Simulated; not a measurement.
**A Hubbard U under G0W0: GaCuSe2 (I-42d)**

Wanted: the sensitivity of G0W0 for GaCuSe2 (I-42d) to the U on Ga d.

Main program and level: unnamed code; G0W0 on a series of starts, plane waves, PAW.

**Experimental background.**

- Gap 1.72 eV: thermal gap from intrinsic conductivity perpendicular to c, 380-530 K; temperature-dependent electrical conductivity; bulk crystal (n-type Bridgman-grown single crystal) (“Growth and anisotropy of transport properties of CuGaSe2 single crystals”, 2018, pmc:6251020).

- Gap 1.7 eV: thermal gap from Hall coefficient in intrinsic region, perpendicular to c; temperature-dependent Hall effect; bulk crystal (n-type Bridgman-grown single crystal) (“Growth and anisotropy of transport properties of CuGaSe2 single crystals”, 2018, pmc:6251020).

Report form: the programs' logs are mostly left out.

In doubt: one-shot GW on d or f shells is unsure, so the values of those runs are not to be relied on.

### 1. The starting structure

Symmetry: I-42d, No. 122, tetragonal system. The conventional cell has a = 5.619 Å, b = 5.619 Å, c = 11.026 Å, α = 90.00°, β = 90.00°, γ = 90.00°. Ga has 4 Se at 2.42 Å nearest. Nearest to Cu lie 4 Se at 2.42 Å. Nearest to Se lie 2 Ga at 2.42 Å and 2 Cu at 2.42 Å. Farther neighbours and most contacts between anions are not listed.

The cell and positions come from the Crystallography Open Database and are kept as given unless a step says otherwise.

### 2. Start PBE

Now the one-shot GW correction: screening in the RPA, then the self-energy of the levels asked for. This step takes PAW set soft_1 files.

This step: G0W0 on PBE, plane waves, PAW; PAW set soft_1.

File input.yaml:

```yaml
crystal:
  lattice:
    - [-2.80955, 2.80955, 5.513]
    - [2.80955, -2.80955, 5.513]
    - [2.80955, 2.80955, -5.513]
  atoms:
    - { symbol: Ga, position: [0.5, 0.5, 0.0] }
    - { symbol: Ga, position: [0.25, 0.75, 0.5] }
    - { symbol: Cu, position: [0.0, 0.0, 0.0] }
    - { symbol: Cu, position: [0.75, 0.25, 0.5] }
    - { symbol: Se, position: [0.375, 0.37562, 0.50062] }
    - { symbol: Se, position: [0.62438, 0.125, 0.99938] }
    - { symbol: Se, position: [0.875, 0.87438, 0.49938] }
    - { symbol: Se, position: [0.12562, 0.625, 0.00062] }
kpoints:
  mp_grid: { grid: [4, 4, 4] }
hamiltonian:
  xc: pbe
  pseudopotentials: { kind: paw, paw: { folder: soft_1 } }
scf:
  occupations: { method: fixed }
gw:
  n_empty_bands: 726
  ecut_chi: 150.0
  qp_bands: [v2, c2]
  qp_kpoints: band_edges
  screening: { model: contour_deformation }
```

On the command line:

```sh
dft run input.yaml --threads 2 --pin off --max-ram 73728MiB --backend cuda --events-out ev --progress --plain --runs-dir out --devices 1 --max-vram 13GiB
```

The job ended after 2.2 min (1 × NVIDIA H100 80GB HBM3 (shared by 6 runs) with 2 threads of AMD EPYC 7R13 (Zen 3), shared host; peak memory 3.3 GiB; 2.7 min of CPU time).

Numbers from this step:

```
bands summed                                 : 790
RPA ε∞ on this mesh (eigenvalues)            : 45.69, 45.69, 136.1
plane waves in the screening matrix          : 727
q-points in the mesh                         : 64
G0W0 gap on the mesh                         : 0.6940 eV
k of the valence top                         : 0, 0, 0
k of the conduction bottom                   : 0, 0, 0
starting gap on the mesh                     : 0.2316 eV
Z at the valence top                         : 0.6656
Z at the conduction bottom                   : 0.7270
least direct G0W0 gap on the computed points : 0.6940 eV
```

The gap on the mesh goes from 0.23 eV to 0.69 eV, a correction of +0.46 eV. Between the two edge states, bare exchange in place of the xc potential would open the gap by 8.64 eV, and correlation takes back 8.18 eV.

### 3. Start PBE+U(Ga-d,2)

A Hubbard term shifts the chosen shell in the start, and with it the screening and the orbitals.

This step: G0W0 on PBE+U, plane waves, PAW; PAW set soft_1.

input.yaml: that of step 2 with these lines changed.

```diff
@@ -18,2 +18,5 @@
   xc: pbe
+  hubbard:
+    projectors: ortho-atomic
+    sites: [{ species: Ga, l: d, u_eff: 2.0 }]
   pseudopotentials: { kind: paw, paw: { folder: soft_1 } }
```

The job ended after 3 min (1 × NVIDIA H100 80GB HBM3 (shared by 6 runs) with 2 threads; peak memory 3.4 GiB).

Numbers from this step:

```
bands summed                                 : 790
RPA ε∞ on this mesh (eigenvalues)            : 44.88, 44.88, 132.2
plane waves in the screening matrix          : 727
q-points in the mesh                         : 64
G0W0 gap on the mesh                         : 0.6968 eV
k of the valence top                         : 0, 0, 0
k of the conduction bottom                   : 0, 0, 0
starting gap on the mesh                     : 0.2340 eV
Z at the valence top                         : 0.6655
Z at the conduction bottom                   : 0.7271
least direct G0W0 gap on the computed points : 0.6968 eV
```

Against the run with 4×4×4 mesh, 726 empty bands, screening to 150 eV, PAW set soft_1 files on PBE, the gap moves by +0.003 eV.

### 4. Start PBE+U(Ga-d,8)

input.yaml: that of step 3 with these lines changed.

```diff
@@ -20,3 +20,3 @@
     projectors: ortho-atomic
-    sites: [{ species: Ga, l: d, u_eff: 2.0 }]
+    sites: [{ species: Ga, l: d, u_eff: 8.0 }]
   pseudopotentials: { kind: paw, paw: { folder: soft_1 } }
```

Wall time 1.8 min (1 × NVIDIA H100 80GB HBM3 (shared by 6 runs) with 2 threads); peak memory 3.4 GiB.

Numbers from this step:

```yaml
bands_summed: 790
rpa_eps_infinity_on_this_mesh_eigenvalues: 42.99, 42.99, 123.3
plane_waves_in_the_screening_matrix: 727
g0w0_gap_on_the_mesh: 0.7045 eV
k_of_the_valence_top: 0, 0, 0
k_of_the_conduction_bottom: 0, 0, 0
starting_gap_on_the_mesh: 0.2399 eV
least_direct_g0w0_gap_on_the_computed_points: 0.7045 eV
```

Against the run with 4×4×4 mesh, 726 empty bands, screening to 150 eV, PAW set soft_1 files on PBE+U(Ga-d,2), the gap moves by +0.008 eV.

### 5. Start PBE+U(Ga-d,10)

input.yaml: that of step 4 with these lines changed.

```diff
@@ -20,3 +20,3 @@
     projectors: ortho-atomic
-    sites: [{ species: Ga, l: d, u_eff: 8.0 }]
+    sites: [{ species: Ga, l: d, u_eff: 10.0 }]
   pseudopotentials: { kind: paw, paw: { folder: soft_1 } }
```

Wall time 68 s (1 × NVIDIA H100 80GB HBM3 (shared by 6 runs) with 2 threads); peak memory 3.4 GiB; 87 s of CPU time.

Numbers from this step:

- bands summed: 790
- RPA ε∞ on this mesh (eigenvalues): 42.51, 42.51, 121.1
- plane waves in the screening matrix: 727
- G0W0 gap on the mesh: 0.7068 eV
- k of the valence top: 0, 0, 0
- k of the conduction bottom: 0, 0, 0
- starting gap on the mesh: 0.2414 eV
- least direct G0W0 gap on the computed points: 0.7068 eV

Against the run with 4×4×4 mesh, 726 empty bands, screening to 150 eV, PAW set soft_1 files on PBE+U(Ga-d,8), the gap moves by +0.002 eV.

### 6. The series

All with 4×4×4 mesh, 726 empty bands, screening to 150 eV, PAW set soft_1 files. Times are wall times on 1 × NVIDIA H100 80GB HBM3 (shared by 6 runs) with 2 threads of AMD EPYC 7R13 (Zen 3), shared host, good to a factor of about two.

| U on Ga d (eV) | starting gap (eV) | G0W0 gap (eV) | shift (eV) | mean RPA ε∞ | time |
| --- | --- | --- | --- | --- | --- |
| 0 | 0.23 | 0.69 | +0.46 | 75.82 | 2.2 min |
| 2 | 0.23 | 0.70 | +0.46 | 73.98 | 3 min |
| 8 | 0.24 | 0.70 | +0.46 | 69.76 | 1.8 min |
| 10 | 0.24 | 0.71 | +0.47 | 68.72 | 68 s |

### 7. What came out

- PBE: start 0.23 eV, G0W0 0.69 eV
- PBE+U(Ga-d,2): start 0.23 eV, G0W0 0.70 eV
- PBE+U(Ga-d,8): start 0.24 eV, G0W0 0.70 eV
- PBE+U(Ga-d,10): start 0.24 eV, G0W0 0.71 eV
- known limits: not at the basis limit; mesh may overstate the screening; d shell near the gap, gap tends to lie low; no spin-orbit coupling; coarse k mesh

In words: From 0 to 10 eV the starting gap changes by +0.01 eV and the G0W0 gap by +0.01 eV, while the mean ε∞ goes from 75.82 to 68.72. The correction stays positive over the whole series, so no start here reproduces itself. Against experiment, by G0W0@PBE: the gap of 0.69 eV lies −1.03 eV from the measured 1.72 eV (transport, 2018); the gap of 0.69 eV lies −1.01 eV from the measured 1.7 eV (transport, 2018). The fundamental gap at the top of the series is 0.71 eV. These are gaps on a coarse mesh. The calculation has static nuclei and no excitons; a measured gap holds zero-point and thermal motion, which mostly lowers it. Bands and cutoff are finite, so the gap is not at the basis limit. The miss can reach some tenths of an eV and take either sign; the mesh is an error of its own. The 4×4×4 mesh is coarse for this cell (its supercell is 27 Å along the shortest edge). The RPA ε∞ on it, from the PBE start, is 45.69 and 136.09; such meshes misread the long-range screening, most where the gap is narrow. The RPA ε∞ on this mesh reaches over 25; with a narrow direct gap a coarse mesh can overstate it, and the correction is then too small. A d shell, filled or nearly so, lies near the gap. One-shot GW converges very slowly in bands there, not always from below, and on a semilocal start the gap tends to come out low; starts rich in exact exchange can overshoot instead. The many-body steps are scalar-relativistic: spin-orbit coupling is not in them.

[Paths, hosts, dates, memory and timing lines, banners, echoed tables and standing remarks are left out of the program output.]

[Logs are printed without paths, hosts, clocks, repeated set-up lines and the standing remarks that a program may print on its own settings, such as how far it seeks lower states.]

[Runs of the session that timed out or met a known fault of the program may be left out.]

[Cells called generated may have been cut or substituted from an entry of the Crystallography Open Database or the Materials Project.]

[Hosts, paths, dates, database ids (printed as entryN), source tags and the programs' standing remarks are cut or masked in the printed files.]
